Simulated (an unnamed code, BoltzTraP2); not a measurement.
# Band extrema and thermoelectric coefficients of LiF, part 3 of 3

How do electrons and holes move in LiF? Find the band edges, their curvature and the transport coefficients against doping.

unnamed code; DFT LDA, scalar-relativistic, plane waves, PAW.

So far, gap on the ground-state mesh (eV): step 2 (a first look on a coarse mesh) 7.60; step 3 (relaxation) 7.84; step 4 (tighter thresholds) 7.84; step 6 (effective masses) 7.84.

**8. BoltzTraP2**

A public code on the same bands checks the own sums.

This step: DFT LDA, scalar-relativistic, plane waves, PAW; rigid bands, constant relaxation time (BoltzTraP2 26.3.1).

The run is started by

```
> btp2 -vv -n 2 interpolate -m 3 -e -0.21 -E 0.21 boltztrap.boltztrap
> btp2 -vv -n 2 integrate interpolation.bt2 200:900:200
```

Numbers of over 12 decimals in the logs are rounded to 6 here.

The log of the run:

```text
[... loader messages cut ...]
INFO    │ successfully loaded a VASP calculation
INFO    │ Fermi energy: 0.117899
INFO    │ Number of independent second-order linear response tensors: 2
INFO    │ Nvalence (before BANDANA) = 20.0
INFO    │ BANDANA output
INFO    │ 4 -0.119236 -0.074883 True
INFO    │ 5 -0.101128 -0.047228 True
INFO    │ 6 -0.082407 -0.042144 True
INFO    │ 7 -0.082407 -0.034914 True
INFO    │ 8 -0.057033 -0.034914 True
INFO    │ 9 -0.052290 -0.026076 True
INFO    │ 10 0.261875 0.431126 True
INFO    │ 11 0.326830 0.461806 True
INFO    │ Nvalence (after BANDANA chops off low and high lying bands) = 12.0
INFO    │ there are 336 irreducible k points in the input
INFO    │ 1008 irreducible k points have been requested
INFO    │ 24 unique rotations
INFO    │ 24192 total k points in the sphere
INFO    │ 1240 irreducible k points have been generated
INFO    │ the interpolation took 0.315 s
INFO    │ about to save the results to <dir>
INFO    │ saving the results took 0.0545 s
INFO    │ successfully loaded a BT2 calculation
INFO    │ Fermi energy: 0.117899
INFO    │ sucessfully loaded interpolation.bt2
INFO    │ rebuilding the bands took 0.315 s
INFO    │ computing the DOS took 0.218 s
INFO    │ smoothing the DOS took 0.00108 s
INFO    │ Temperatures: [200. 400. 600. 800.]
INFO    │ Fermi level from DFT: 0.117899
INFO    │ Refined Fermi level: 0.117931
INFO    │ Intrinsic chemical potential for each T: [0.11793073 0.11793073 0.11793073 0.11793073]
INFO    │ Chemical potentials: [-0.09596234 -0.0956457  -0.09532906 ...  0.43789956  0.43821621
INFO    │   0.43853285]
INFO    │ computing the FD moments took 1.03 s
INFO    │ trace output file: interpolation.trace
INFO    │ conductivity/seebeck output file: interpolation.condtens
INFO    │ Hall coefficient output file: interpolation.halltens
INFO    │ JSON output file: interpolation.btj
```

Run time: 5.8 s. Hardware: 2 threads of Arm Neoverse V2, shared host; peak memory 0.34 GiB; 6.2 s of CPU time.

Resolved: 1.6 or more steps of the interpolation mesh to the thermal or Fermi wavevector, and some 400 points in the thermal shell; interpolated between the rows of .condtens and .halltens to the stated doping; y agrees with x. Transport, by row, the first 40 of 48 rows:

```tsv
T (K)	doping (cm^-3, + holes)	mu - E_VBM (eV)	S x (uV/K)	S z (uV/K)	sigma/tau x (1/(Ω m s))	sigma/tau z (1/(Ω m s))	kappa_e/tau x (W/(m K s))	kappa_e/tau z (W/(m K s))	R_H xyz, B along z (cm³/C)	resolved by the mesh
200	-1.00e21	8.228	-15.5	-11	2.54e19	2.65e19	1.56e14	1.49e14	-0.00699	no
200	-3.00e20	8.017	-34.8	-41.7	8.83e18	9.17e18	4.47e13	4.75e13	-0.0214	no
200	-1.00e20	7.921	-72.9	-77.1	3.17e18	3.27e18	1.34e13	1.55e13	-0.0612	no
200	-3.00e19	7.869	-148.1	-159.1	9.68e17	9.78e17	3.87e12	3.87e12	-0.202	no
200	-1.00e19	7.84	-231.1	-236.3	3.29e17	3.25e17	1.22e12	1.32e12	-0.598	no
200	-1.00e18	7.796	-426	-427.9	3.30e16	3.29e16	1.15e11	1.26e11	-5.96	no
200	1.00e18	0.0787	611.6	603.2	4.27e15	2.22e16	1.59e10	7.69e10	6.2	yes
200	1.00e19	0.0384	413.7	405.5	4.28e16	2.22e17	1.61e11	7.73e11	0.618	yes
200	3.00e19	0.0182	320.3	312.6	1.29e17	6.63e17	4.88e11	2.33e12	0.205	yes
200	1.00e20	-0.0067	221.4	215.4	4.27e17	2.17e18	1.68e12	7.71e12	0.0614	yes
200	3.00e20	-0.0365	143.3	132.1	1.24e18	6.27e18	5.31e12	2.30e13	0.0208	yes
200	1.00e21	-0.0888	82.2	63	3.93e18	1.76e19	1.83e13	7.02e13	0.00637	yes
400	-1.00e21	8.227	-35.1	-37	2.81e19	2.86e19	2.75e14	2.91e14	-0.00631	yes
400	-3.00e20	8.012	-76.9	-72.7	9.00e18	9.44e18	8.12e13	8.47e13	-0.0209	no
400	-1.00e20	7.911	-137.3	-137.8	3.08e18	3.30e18	2.54e13	2.60e13	-0.0624	no
400	-3.00e19	7.845	-225.9	-229.6	9.44e17	9.91e17	7.19e12	7.32e12	-0.205	yes
400	-1.00e19	7.8	-315.9	-320.4	3.17e17	3.30e17	2.34e12	2.39e12	-0.613	yes
400	-1.00e18	7.717	-512.3	-516.9	3.18e16	3.30e16	2.31e11	2.37e11	-6.11	yes
400	1.00e18	0.1964	716.1	690	4.05e15	1.86e16	3.48e10	1.17e11	6.28	yes
400	1.00e19	0.1167	518.3	492	4.05e16	1.86e17	3.52e11	1.18e12	0.628	yes
400	3.00e19	0.0781	424.4	397.9	1.21e17	5.55e17	1.06e12	3.55e12	0.209	yes
400	1.00e20	0.034	323.5	296.2	4.03e17	1.82e18	3.57e12	1.18e13	0.0629	yes
400	3.00e20	-0.0109	236.5	206.9	1.20e18	5.25e18	1.09e13	3.55e13	0.0211	yes
400	1.00e21	-0.0741	156	120.8	3.87e18	1.52e19	3.79e13	1.17e14	0.00636	yes
600	-1.00e21	8.223	-53.4	-56.7	2.83e19	2.92e19	3.94e14	4.14e14	-0.00626	yes
600	-3.00e20	8.004	-109.2	-105.9	8.96e18	9.33e18	1.14e14	1.20e14	-0.0208	yes
600	-1.00e20	7.892	-181.8	-180	3.05e18	3.23e18	3.62e13	3.72e13	-0.0624	no
600	-3.00e19	7.81	-276.3	-276.5	9.26e17	9.77e17	1.05e13	1.07e13	-0.207	yes
600	-1.00e19	7.747	-368.3	-369.1	3.10e17	3.26e17	3.46e12	3.51e12	-0.619	yes
600	-1.00e18	7.625	-565.4	-566.5	3.11e16	3.26e16	3.43e11	3.48e11	-6.18	yes
600	1.00e18	0.3327	797	751.9	3.87e15	1.50e16	5.92e10	1.61e11	6.47	yes
600	1.00e19	0.2135	599.2	553.8	3.87e16	1.50e17	6.00e11	1.63e12	0.647	yes
600	3.00e19	0.1562	505.1	459.6	1.16e17	4.49e17	1.80e12	4.88e12	0.216	yes
600	1.00e20	0.0922	403.2	357.3	3.86e17	1.48e18	6.03e12	1.63e13	0.0648	yes
600	3.00e20	0.0307	313.7	266.8	1.15e18	4.29e18	1.82e13	4.88e13	0.0217	yes
600	1.00e21	-0.0463	226.2	177.2	3.76e18	1.28e19	6.09e13	1.61e14	0.00658	yes
800	-1.00e21	8.217	-70.6	-73.7	2.81e19	2.92e19	5.06e14	5.31e14	-0.00626	yes
800	-3.00e20	7.99	-136.5	-134.6	8.89e18	9.23e18	1.45e14	1.54e14	-0.0208	yes
800	-1.00e20	7.867	-215.7	-213.7	3.02e18	3.17e18	4.66e13	4.86e13	-0.0624	yes
800	-3.00e19	7.766	-313.3	-312.1	9.13e17	9.60e17	1.37e13	1.41e13	-0.208	yes
```

Where its mesh resolves the carriers it lies within 1 µV/K of the own sums, in the mean over directions.

**9. Results**

```
gap                                                      : 7.835 eV, direct
valence-band maximum                                     : Γ
conduction-band minimum                                  : Γ
electron masses (mₑ)                                     : 0.847, 0.882, 0.882
hole masses (mₑ)                                         : 0.995, 6.16, 6.2
Seebeck coefficient at 300 K, n-type 1e19 cm⁻³ (x, y, z) : -281, -281, -283 µV/K
Seebeck coefficient at 300 K, p-type 1e19 cm⁻³ (x, y, z) : 474, 474, 453 µV/K
```

What this shows: LiF has a direct gap of 7.84 eV at this level, from Γ to Γ, with conductivity masses of 0.87 mₑ (from the curvature) for electrons and 2.3 mₑ for holes. The conduction valley is nearly isotropic. At 1e20 cm⁻³ and 300 K the power factor over τ is larger for holes, by a factor of 1.7; equal relaxation times are assumed, which favours heavy bands. BoltzTraP2 and the finer own interpolation differ by 0 µV/K in the median over 11 shared points, 1 at most. Between 1e17 and 1e18 cm⁻³ the Seebeck coefficient of holes falls by 198 µV/K, the (k/e) ln 10 = 198 µV/K a decade of a non-degenerate gas. Holes in wide-gap halides tend to trap themselves and hop, and such crystals are hard to dope, so the p-type rows are formal. Semilocal functionals usually give gaps that are too small, and light masses that are too light along with them. Heavy hole masses rest on level differences of a few meV, which the changing plane-wave count disturbs at this cutoff; they can be off by a quarter.

[Launcher and loader lines and one remark on files are left out of these logs.]

[Logs are printed without paths, hosts, clocks, repeated set-up lines and the standing remarks that a program may print on its own settings, such as how far it seeks lower states.]

[Hosts, paths, dates, database ids (printed as entryN), source tags and the programs' standing remarks are cut or masked in the printed files.]
